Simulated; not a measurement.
# The substitutional impurity Ru_Al in AlN (F-43m) at charge −1

How does the lattice of AlN (F-43m) respond to Ru_Al at charge −1, and which states lie at the filling edge? The model is a cell of 54 host atoms with 1 Al taken out and 1 Ru put in.

Program: an electronic-structure code. Level of theory: plane-wave PAW DFT, r2SCAN; relaxation and single points of a defect supercell at fixed charge in a uniform background. Results are calculated unless marked as measured.

## Step 1: The starting structure

The cell holds 54 atoms: 26 Al, 27 N and 1 Ru. Its edges and angles: a = 9.269 Å, b = 9.269 Å, c = 9.269 Å, α = 60.0°, β = 60.0°, γ = 60.0°. It derives from AlN (space group F-43m). Nearest the centre at fractional (0.333, 0.667, 0.667): Ru35 at 0.00 Å, N34 at 1.89 Å, N30 at 1.89 Å, N18 at 1.89 Å, N36 at 1.89 Å, Al23 at 3.09 Å, Al31 at 3.09 Å, Al5 at 3.09 Å. The cell carries charge −1.

Coordinates:

```xyz
54
Lattice="0.0000 6.5542 6.5542 6.5542 0.0000 6.5542 6.5542 6.5542 0.0000" Properties=species:S:1:pos:R:3 pbc="T T T"
Al    0.0000    0.0000    0.0000
N     1.0924    1.0924    1.0924
Al    2.1847    2.1847    0.0000
N     3.2771    3.2771    1.0924
Al    4.3695    4.3695    0.0000
N     5.4618    5.4618    1.0924
Al    2.1847    0.0000    2.1847
N     3.2771    1.0924    3.2771
Al    4.3695    2.1847    2.1847
N     5.4618    3.2771    3.2771
Al    6.5542    4.3695    2.1847
N     7.6466    5.4618    3.2771
Al    4.3695    0.0000    4.3695
N     5.4618    1.0924    5.4618
Al    6.5542    2.1847    4.3695
N     7.6466    3.2771    5.4618
Al    8.7389    4.3695    4.3695
N     9.8313    5.4618    5.4618
Al    0.0000    2.1847    2.1847
N     1.0924    3.2771    3.2771
Al    2.1847    4.3695    2.1847
N     3.2771    5.4618    3.2771
Al    4.3695    6.5542    2.1847
N     5.4618    7.6466    3.2771
Al    2.1847    2.1847    4.3695
N     3.2771    3.2771    5.4618
Al    4.3695    4.3695    4.3695
N     5.4618    5.4618    5.4618
Al    6.5542    6.5542    4.3695
N     7.6466    7.6466    5.4618
Al    4.3695    2.1847    6.5542
N     5.4618    3.2771    7.6466
Al    6.5542    4.3695    6.5542
N     7.6466    5.4618    7.6466
Ru    8.7389    6.5542    6.5542
N     9.8313    7.6466    7.6466
Al    0.0000    4.3695    4.3695
N     1.0924    5.4618    5.4618
Al    2.1847    6.5542    4.3695
N     3.2771    7.6466    5.4618
Al    4.3695    8.7389    4.3695
N     5.4618    9.8313    5.4618
Al    2.1847    4.3695    6.5542
N     3.2771    5.4618    7.6466
Al    4.3695    6.5542    6.5542
N     5.4618    7.6466    7.6466
Al    6.5542    8.7389    6.5542
N     7.6466    9.8313    7.6466
Al    4.3695    4.3695    8.7389
N     5.4618    5.4618    9.8313
Al    6.5542    6.5542    8.7389
N     7.6466    7.6466    9.8313
Al    8.7389    8.7389    8.7389
N     9.8313    9.8313    9.8313
```

Screening for the image-charge correction: ε∞ = 4.64, ε0 = 8.51, computed on the host (DFPT, PBEsol, on the r2SCAN cell), and a cell off the functional's own equilibrium shifts the ionic part.

The cell's shortest repeat is 9.3 Å.

The run is spin-polarised, with the moment locked to 2 μB.

## Step 2: Relaxation, r2SCAN

Random displacements of about 0.05 Å break the site symmetry at the start, so that the relaxation can reach a distorted minimum if there is one. Forces are taken at one point at (¼, ¼, ¼). The cell holds 1 electron more than the neutral one, with a uniform background that keeps it neutral on the whole. The moment is locked at 2 μB to get this spin state; other moments, where tried, are runs of their own.

qm1_M2.relax/input.yaml reads:

```yaml
crystal:
  lattice:
    - [0.0, 6.55418986, 6.55418986]
    - [6.55418986, 0.0, 6.55418986]
    - [6.55418986, 6.55418986, 0.0]
  atoms:
    - { symbol: Al, position: [0.0, 0.0, 0.0] }
    - { symbol: "N", position: [0.08333333, 0.08333333, 0.08333333] }
    - { symbol: Al, position: [0.0, 0.0, 0.33333333] }
    - { symbol: "N", position: [0.08333333, 0.08333333, 0.41666667] }
    - { symbol: Al, position: [0.0, 0.0, 0.66666667] }
    - { symbol: "N", position: [0.08333333, 0.08333333, 0.75] }
    - { symbol: Al, position: [0.0, 0.33333333, 0.0] }
    - { symbol: "N", position: [0.08333333, 0.41666667, 0.08333333] }
    - { symbol: Al, position: [0.0, 0.33333333, 0.33333333] }
    - { symbol: "N", position: [0.08333333, 0.41666667, 0.41666667] }
    - { symbol: Al, position: [0.0, 0.33333333, 0.66666667] }
    - { symbol: "N", position: [0.08333333, 0.41666667, 0.75] }
    - { symbol: Al, position: [0.0, 0.66666667, 0.0] }
    - { symbol: "N", position: [0.08333333, 0.75, 0.08333333] }
    - { symbol: Al, position: [0.0, 0.66666667, 0.33333333] }
    - { symbol: "N", position: [0.08333333, 0.75, 0.41666667] }
    - { symbol: Al, position: [0.0, 0.66666667, 0.66666667] }
    - { symbol: "N", position: [0.08333333, 0.75, 0.75] }
    - { symbol: Al, position: [0.33333333, 0.0, 0.0] }
    - { symbol: "N", position: [0.41666667, 0.08333333, 0.08333333] }
    - { symbol: Al, position: [0.33333333, 0.0, 0.33333333] }
    - { symbol: "N", position: [0.41666667, 0.08333333, 0.41666667] }
    - { symbol: Al, position: [0.33333333, 0.0, 0.66666667] }
    - { symbol: "N", position: [0.41666667, 0.08333333, 0.75] }
    - { symbol: Al, position: [0.33333333, 0.33333333, 0.0] }
    - { symbol: "N", position: [0.41666667, 0.41666667, 0.08333333] }
    - { symbol: Al, position: [0.33333333, 0.33333333, 0.33333333] }
    - { symbol: "N", position: [0.41666667, 0.41666667, 0.41666667] }
    - { symbol: Al, position: [0.33333333, 0.33333333, 0.66666667] }
    - { symbol: "N", position: [0.41666667, 0.41666667, 0.75] }
    - { symbol: Al, position: [0.33333333, 0.66666667, 0.0] }
    - { symbol: "N", position: [0.41666667, 0.75, 0.08333333] }
    - { symbol: Al, position: [0.33333333, 0.66666667, 0.33333333] }
    - { symbol: "N", position: [0.41666667, 0.75, 0.41666667] }
    - { symbol: Ru, position: [0.33333333, 0.66666667, 0.66666667], spin: 2.0 }
    - { symbol: "N", position: [0.41666667, 0.75, 0.75] }
    - { symbol: Al, position: [0.66666667, 0.0, 0.0] }
    - { symbol: "N", position: [0.75, 0.08333333, 0.08333333] }
    - { symbol: Al, position: [0.66666667, 0.0, 0.33333333] }
    - { symbol: "N", position: [0.75, 0.08333333, 0.41666667] }
    - { symbol: Al, position: [0.66666667, 0.0, 0.66666667] }
    - { symbol: "N", position: [0.75, 0.08333333, 0.75] }
    - { symbol: Al, position: [0.66666667, 0.33333333, 0.0] }
    - { symbol: "N", position: [0.75, 0.41666667, 0.08333333] }
    - { symbol: Al, position: [0.66666667, 0.33333333, 0.33333333] }
    - { symbol: "N", position: [0.75, 0.41666667, 0.41666667] }
    - { symbol: Al, position: [0.66666667, 0.33333333, 0.66666667] }
    - { symbol: "N", position: [0.75, 0.41666667, 0.75] }
    - { symbol: Al, position: [0.66666667, 0.66666667, 0.0] }
    - { symbol: "N", position: [0.75, 0.75, 0.08333333] }
    - { symbol: Al, position: [0.66666667, 0.66666667, 0.33333333] }
    - { symbol: "N", position: [0.75, 0.75, 0.41666667] }
    - { symbol: Al, position: [0.66666667, 0.66666667, 0.66666667] }
    - { symbol: "N", position: [0.75, 0.75, 0.75] }
  host:
    repeats: [3, 3, 3]
    atoms:
      - { symbol: Al, position: [0.0, 0.0, 0.0] }
      - { symbol: "N", position: [0.25, 0.25, 0.25] }
total_charge: -1
basis:
  ecutwfc: 500
  xc_grid: 2
hamiltonian:
  xc: r2scan
  pseudopotentials: { kind: paw, paw: { folder: soft_1 } }
kpoints:
  mp_grid: { grid: [1, 1, 1], shift: [0.25, 0.25, 0.25] }
magnetization:
  spin_polarized: true
  initial_magnetization: 2
  spin_locking: { lock_magnetization: hard }
scf:
  occupations: { method: fixed }
  max_iter: 100
output:
  forces: true
  charged_corrections:
    epsilon: 4.64
    static_epsilon: 8.51
    defect_position: [0.333333, 0.666667, 0.666667]
relax:
  f_tol: 0.02
  max_steps: 80
  random_displacement: { amplitude: 0.05, seed: 7762 }
checkpoint:
  write: "../qm1_M2.relax.run"
  compress: false
  write_wavefunctions: true
  write_every: 100000
```

Launch:

```
$ dft run input.yaml --threads 4 --pin off --max-ram 7536MiB --backend cpu --events-out ev --progress --plain --runs-dir out
```

Numbers of over 12 decimals in the logs are rounded to 6 here.

What it wrote:

```text
[... repeated set-up lines and file paths are left out, and long positions are rounded to six places ...]
Warning: This run holds its total moment fixed (magnetization.spin_locking.lock_magnetization: hard) and mixes its density by anderson or broyden (scf.mixing.algorithm, typed or taken by auto). [...]
Engine: dft, aarch64-unknown-linux-gnu
Pseudopotentials: kind: paw
Pseudopotential: Al, paw, valence charge 3, recommended cutoff 500 eV (meta_gga), soft_1/Al.paw
Pseudopotential: N, paw, valence charge 5, recommended cutoff 500 eV (meta_gga), soft_1/N.paw
Pseudopotential: Ru, paw, valence charge 16, recommended cutoff 500 eV (meta_gga), soft_1/Ru.paw
Functional definition: r2SCAN
  parameter k0 = 0.174
  parameter k1 = 0.065
  parameter a1 = 4.9479
  exchange = r2scan_x(k0 = k0, k1 = k1, a1 = a1)
  correlation = r2scan_c
Crystal: 54 atoms, lattice volume = 563.102 Å³
Basis set: ecut = 500 eV, 14331 PW (Γ), exchange–correlation on 144×144×144 points (8 copies of the dense FFT grid, shifted against one another)
Bands: 170, of which v1, the nominal top of the filled ones, is band 115 counted from 1 (114 counted from 0)
Symmetry: 1 space group operations
k-points: 1
Non-local potential: Al, projectors of the file, l = 0: 2, l = 1: 2, l = 2: 1
Non-local potential: N, projectors of the file, l = 0: 2, l = 1: 2, l = 2: 1
Non-local potential: Ru, projectors of the file, l = 0: 3, l = 1: 2, l = 2: 2, l = 3: 1
PAW form: soft (Blöchl's): semilocal exchange-correlation on the pseudo side does not see the compensation charge
PAW frozen core: Al, regenerated for the run's functional (the file was generated under x = pbe(κ = 0.804, μ = 0.219515), c = pbe(β = 0.066725))
PAW frozen core: N, regenerated for the run's functional (the file was generated under x = pbe(κ = 0.804, μ = 0.219515), c = pbe(β = 0.066725))
PAW frozen core: Ru, regenerated for the run's functional (the file was generated under x = pbe(κ = 0.804, μ = 0.219515), c = pbe(β = 0.066725))
PAW one-centre angular grid: Al, 302 points (default); XC on 160 Gauss nodes
PAW one-centre angular grid: N, 302 points (default); XC on 160 Gauss nodes
PAW one-centre angular grid: Ru, 590 points (default); XC on 160 Gauss nodes
Initial density: superposition of atomic densities (chi_scale 0.1, normalization cell, long waves kept (reshape's long-wave potential 0.03 eV rms))
Starting moments: Σ|m| = 2 μB on 1 of 54 sites
Initial wavefunctions: pseudopotential atomic-orbital guess
Functional: x = r2scan, c = r2scan; τ floored in thin density (d = 2e-4 eV/Å³)
SCF iter   1: F=—  HF=-30421.697998 eV  |F-HF|=—  |Δ(HF+E_count)|=         —  Δρ=7.05e-2 (↑7.05e-2 ↓6.79e-2)  dr2=1.39e2  dr2_τ=3.82e0  dr2_m=4.30e-1  M=2.000 μB ∫|m|=2.518 μB  β_m=1.20  ethr=3.10e-3  ⟨swp⟩=4.5  Hψ=1095  notcnv=0  defer=104
preconditioner: auto → Resta (q_TF=auto, 2.350 Å⁻¹)  ε∞=3.4  [insulator: Δε(μ)=0.086 eV  Ē_g=14.925 eV  n_scr=136 (ndim 8)  ℏωp=23.3 eV  f_vac=0.000  ε∞_Penn≈3.4]
spin=Collinear: Resta preconditioning applied to the charge; magnetization (m = ρ↑ − ρ↓) channel mixes plain (no charge-response kernel on spin).
SCF iter   2: F=—  HF=-30399.062818 eV  |F-HF|=—  |Δ(HF+E_count)|=    2.26e1  Δρ=3.80e-2 (↑3.55e-2 ↓3.80e-2)  dr2=3.67e1  dr2_τ=6.33e-1  dr2_m=3.24e-1  M=2.000 μB ∫|m|=2.150 μB  β_m=1.20  ethr=3.10e-3  ⟨swp⟩=3.0  Hψ=605  notcnv=0  defer=105  κ⁻¹=1.0e0(r=1)
SCF iter   3: F=—  HF=-30395.419389 eV  |F-HF|=—  |Δ(HF+E_count)|=    3.64e0  Δρ=2.19e-2 (↑2.19e-2 ↓2.18e-2)  dr2=1.01e1  dr2_τ=1.08e-1  dr2_m=1.79e-2  M=2.000 μB ∫|m|=2.128 μB  β_m=1.20  ethr=3.10e-3  ⟨swp⟩=3.0  Hψ=602  notcnv=0  defer=100  κ⁻¹=1.5e-1(r=2)
SCF iter   4: F=—  HF=-30395.872328 eV  |F-HF|=—  |Δ(HF+E_count)|=   4.53e-1  Δρ=1.37e-2 (↑1.37e-2 ↓1.31e-2)  dr2=2.21e0  dr2_τ=3.02e-2  dr2_m=7.97e-3  M=2.000 μB ∫|m|=2.132 μB  β_m=1.20  ethr=3.10e-3  ⟨swp⟩=3.0  Hψ=585  notcnv=0  defer=102  κ⁻¹=8.1e-3(r=3)
SCF iter   5: F=—  HF=-30396.104646 eV  |F-HF|=—  |Δ(HF+E_count)|=   2.32e-1  Δρ=7.14e-3 (↑7.11e-3 ↓7.14e-3)  dr2=6.04e-1  dr2_τ=1.07e-2  dr2_m=3.83e-3  M=2.000 μB ∫|m|=2.117 μB  β_m=1.20  ethr=9.59e-4  ⟨swp⟩=2.5  Hψ=342  notcnv=0  defer=106  κ⁻¹=3.6e-3(r=4)
SCF iter   6: F=—  HF=-30396.171226 eV  |F-HF|=—  |Δ(HF+E_count)|=   6.66e-2  Δρ=1.77e-3 (↑1.59e-3 ↓1.77e-3)  dr2=5.03e-2  dr2_τ=7.22e-4  dr2_m=3.02e-3  M=2.000 μB ∫|m|=2.102 μB  β_m=1.20  ethr=2.63e-4  ⟨swp⟩=2.0  Hψ=360  notcnv=0  defer=106  κ⁻¹=6.1e-4(r=5)
SCF iter   7: F=—  HF=-30396.182078 eV  |F-HF|=—  |Δ(HF+E_count)|=   1.09e-2  Δρ=8.25e-4 (↑8.16e-4 ↓8.25e-4)  dr2=8.02e-3  dr2_τ=1.46e-4  dr2_m=5.09e-5  M=2.000 μB ∫|m|=2.100 μB  β_m=1.20  ethr=2.19e-5  ⟨swp⟩=3.0  Hψ=479  notcnv=0  defer=106  κ⁻¹=6.6e-5(r=6)
SCF iter   8: F=—  HF=-30396.184151 eV  |F-HF|=—  |Δ(HF+E_count)|=   2.07e-3  Δρ=5.07e-4 (↑4.70e-4 ↓5.07e-4)  dr2=2.57e-3  dr2_τ=5.08e-5  dr2_m=2.98e-5  M=2.000 μB ∫|m|=2.100 μB  β_m=1.20  ethr=3.49e-6  ⟨swp⟩=2.0  Hψ=582  notcnv=0  defer=106  κ⁻¹=1.2e-5(r=7)
SCF iter   9: F=—  HF=-30396.185352 eV  |F-HF|=—  |Δ(HF+E_count)|=   1.20e-3  Δρ=2.54e-4 (↑2.54e-4 ↓1.85e-4)  dr2=6.02e-4  dr2_τ=7.58e-6  dr2_m=2.73e-5  M=2.000 μB ∫|m|=2.100 μB  β_m=1.20  ethr=1.12e-6  ⟨swp⟩=2.0  Hψ=476  notcnv=0  defer=106  κ⁻¹=1.4e-6(r=8)
[...]
relax step   9: F+E_penalty+E_count = -30399.33495871 eV  Δ(F+E_penalty+E_count) = -4.456e-3 eV  max|allowed force component| = 2.270e-2 eV/Å  Δτ_max = 0.0347 Å  (10 SCF iters, accepted)
[...]
relax step  10: F+E_penalty+E_count = -30399.33537018 eV  Δ(F+E_penalty+E_count) = -4.115e-4 eV  max|allowed force component| = 9.793e-3 eV/Å  Δτ_max = 0.0164 Å  (9 SCF iters, accepted)
NSCF: frozen V_eff on 1 k-points
the band table was solved once a step of the walk had ended and its energy, with any forces and stress, was formed, with the checks that follow a solve (1893 applications of the Hamiltonian). They found nothing against the state; [...]
iter 1 solved again at ethr=1.67e-11 eV; its pass at ethr=3.10e-3 eV (dr2=3.84e-8 eV) is discarded
SCF iter   1: F=—  HF=-30399.335370 eV  |F-HF|=—  |Δ(HF+E_count)|=         —  Δρ=2.24e-6 (↑2.24e-6 ↓2.00e-6)  dr2=3.84e-8  dr2_τ=1.10e-9  dr2_m=2.00e-9  M=2.000 μB ∫|m|=2.148 μB  β_m=1.20  ethr=1.67e-11  ⟨swp⟩=1.0  Hψ=948  notcnv=0
SCF iter   2: F=-30399.335370 eV  HF=-30399.335370 eV  |F-HF|=2.60e-8  |Δ(HF+E_count)|=   3.22e-8  Δρ=1.50e-6 (↑1.50e-6 ↓1.50e-6)  dr2=2.26e-8  dr2_τ=3.88e-10  dr2_m=3.92e-10  M=2.000 μB ∫|m|=2.148 μB  ethr=1.67e-11  ⟨swp⟩=3.0  Hψ=808  notcnv=0
SCF 11 converged in 2 iterations: F = -30399.335370 eV  dr2 = 2.26e-8
NSCF: frozen V_eff on 1 k-points
the band table was solved once a step of the walk had ended and its energy, with any forces and stress, was formed, with the checks that follow a solve (1315 applications of the Hamiltonian). They found nothing against the state; [...]
SCF converged after 2 iterations
Stability not checked: this state was not tested for a lower state beside it, because the mixer in use, unlike msr1, does not test its closes by its own steps (another_mixer; see scf.mixing.algorithm and scf.lower_state_search)
Magnetization: 2.0000 μB (116.0000 up, 114.0000 down)
Absolute magnetization: 2.1565 μB (∫|ρ↑−ρ↓|, with the PAW one-centre terms)
Spin contamination: 0.0439 ħ² per cell (⟨S²⟩ above its minimum at these occupations)
Per-site moments (μB) at R_I (Å): [(0.000413731, 0.775148), (0.000669413, 0.779509), (0.000120692, 0.778163), [... 51 left out ...]
Free energy (F): -30399.335370 eV
Harris-Foulkes:  -30399.335370 eV  (|F-HF|=2.60e-8)
Internal energy: -30399.335370 eV  (E = F + TS)
E sigma→0 (E₀):  -30399.335370 eV
Fermi energy:    9.754249 (↑ 9.754249, ↓ 9.514564) eV
--- Per-component energies (eV) ---
  E_band       = 101.052544
  E_kinetic    = 4723.118536
  E_local      = -8444.800950  (includes V_loc(G=0)·N_el)
  E_nonlocal   = 1589.219552
  E_hartree    = 3205.348604
  E_xc         = -2736.484411
  E_vxc        = -3401.232202  (∫ρ·V_xc dr)
  E_paw        = -19384.519508  (= ΣΔE_a)
  E_vpaw       = -961.877550  (= ΣTr[D̂ρ^β])
  E_aug_tail   = 0.000485  (compensation charges beyond the density's cutoff)
  E_vtau       = 185.927566  (kinetic-family band-sum trace: ∫τ·v_τ [+ j·A + Jᵃ·Aᵃ] dr)
  E_ewald      = -9348.545665
  E_core_change = -2.672012  (= ΣΔE_core)
  E_smearing   = -0.000000  (= −TS)
  E_closure    = -0.000000  (closes the sum)
  E_deformation_potential = -17.497301  (in the stress; not in F)
  Σ components = -30399.335370   (vs F -30399.335370, Δ=0.00e0)
--- Forces (eV/Å), atoms counted from 1 ---
  atom   1  Al    -0.00231794    -0.00041227     0.00017668
  atom   2  N     -0.00204254     0.00105723     0.00060096
  [... 2 atoms left out ...]
  atom   5  Al     0.00404535     0.00296967     0.00221832
  [... 7 atoms left out ...]
  atom  13  Al     0.00168647    -0.00164190    -0.00248140
  [... 4 atoms left out ...]
  atom  18  N      0.00349086     0.00807536     0.00562658
  [... 4 atoms left out ...]
  atom  23  Al    -0.00397299    -0.00000707    -0.00987404
  [... 6 atoms left out ...]
  atom  30  N      0.00720495    -0.00289387     0.00405196
  atom  31  Al    -0.00971934    -0.00842477     0.00053945
  [... 2 atoms left out ...]
  atom  34  N      0.00332332     0.00296003    -0.00608795
  atom  35  Ru    -0.00940621    -0.00065242     0.00626927
  atom  36  N      0.00318072    -0.00317351    -0.00733122
  [... 16 atoms left out ...]
  atom  53  Al    -0.00182783    -0.00130403    -0.00820287
  [... 1 atom left out ...]
  max |Σ_I F_I| component: 4.77e-3 eV/Å
--- Charged-cell corrections in eV (Makov–Payne, q = -1.000 e, ε = 8.510) ---
  F (periodic)     = -30399.335370  (uncorrected; the corrections below are reported, never added to it)
  E_corr1          = +0.295917  (monopole, q²α_M/2εL)
  F Makov-Payne    = -30399.039453  (F + E_corr1; no measured alignment; for a localised charge, not one spread in a band: unchecked)
  no potential alignment in this run, which stands beside a crystal: run the host's input off dft write-host-input, and read the two finished runs by dft place-levels (neither reads a slab, a wire or a sheet, whose cell leaves a vacuum)
--- Band table (eV) ---
  k-point 0 ↑: bands = ["-65.1449", "-34.6746", "-34.6140", "-34.1437", [... 162 left out ...] "18.4141", "18.4351", "18.8346", "19.1670"]
  k-point 0 ↓: bands = ["-64.0803", "-33.6064", "-33.5423", "-32.9234", [... 162 left out ...] "18.4680", "18.4696", "18.8886", "19.1926"]
--- Relaxed structure (10 steps of the walk, 8 accepted, 0 SCFs on fresh bases) ---
  F+E_penalty+E_count = -30399.33537018 eV   max|allowed force component| = 9.793e-3 eV/Å
  atoms:
    - { symbol: Al, position: [0.000914, -0.000513, -0.000834] }
    - { symbol: N, position: [0.083888, 0.083390, 0.082984] }
    [... 2 atoms left out ...]
    - { symbol: Al, position: [-0.000983, 0.000403, 0.665375] }
    [... 7 atoms left out ...]
    - { symbol: Al, position: [0.002925, 0.664591, 4.022746749110517e-5] }
    [... 4 atoms left out ...]
    - { symbol: N, position: [0.059556, 0.755154, 0.756732] }
    [... 4 atoms left out ...]
    - { symbol: Al, position: [0.335809, 0.003690, 0.663982] }
    [... 6 atoms left out ...]
    - { symbol: N, position: [0.422298, 0.392528, 0.756796] }
    - { symbol: Al, position: [0.334220, 0.667021, -0.002486] }
    [... 2 atoms left out ...]
    - { symbol: N, position: [0.423850, 0.756736, 0.399707] }
    - { symbol: Ru, position: [0.325566, 0.658615, 0.695178] }
    - { symbol: N, position: [0.430258, 0.762947, 0.754498] }
    [... 16 atoms left out ...]
    - { symbol: Al, position: [0.670908, 0.668564, 0.663968] }
    [... 1 atom left out ...]
```

Elapsed: 3.9 min, on 4 threads of Arm Neoverse V1, shared host; peak memory 1.9 GiB.

The steps of the relaxation:

| step | energy less that of the first step (eV) | largest force component (eV/Å) |
| --- | --- | --- |
| 1 | 0.0000 | 3.9913 |
| 2 | -2.2701 | 1.6683 |
| 3 | -3.0071 | 1.6689 |
| 4 | -3.0941 | 0.5324 |
| 5 | -2.9855 | 0.7995 |
| 6 | -3.1411 | 0.1326 |
| 7 | -3.1449 | 0.1524 |
| 8 | -3.1346 | 0.2480 |
| 9 | -3.1494 | 0.0227 |
| 10 | -3.1498 | 0.0098 |

Relaxation steps 5, 8 were tried and not accepted.

The atoms that moved most (Å, from the sites as typed, ahead of the random displacement, the mean shift of all atoms taken out):

```
atom      dx      dy      dz  length
 N36   0.114   0.115   0.171   0.235
Ru35   0.133   0.132  -0.106   0.216
 N18   0.077  -0.116  -0.125   0.187
 N30  -0.114   0.078  -0.124   0.186
 N34  -0.068  -0.068   0.089   0.131
Al23   0.006  -0.005   0.038   0.039
Al53  -0.006   0.006   0.038   0.039
Al17  -0.022  -0.018  -0.013   0.031
```

The largest force component ends at 0.0098 eV/Å, within the tolerance of 0.02 eV/Å. The energy fell by 3.15 eV, counted from the randomly displaced start.

Neighbours of Ru35 at the end:

```csv
atom,distance (Å)
N18,2.026
N30,2.026
N36,2.045
N34,2.236
Al31,2.884
Al13,2.911
Al25,2.912
Al5,3.106
Al47,3.107
Al23,3.110
Al53,3.111
Al17,3.138
Al29,3.139
```

(Part 1 of 2 ends here.)

[Logs are printed without paths, hosts, clocks, repeated set-up lines and the standing remarks that a program may print on its own settings, such as how far it seeks lower states.]

[Hosts, paths, dates, database ids (printed as entryN), source tags and the programs' standing remarks are cut or masked in the printed files.]

[A defect's name tells the site on which it was built; relaxed atoms can leave that site.]

[For some hosts the program warned that the k-mesh of the response run may be too coarse for force constants and the static dielectric constant; such warnings are not shown here.]
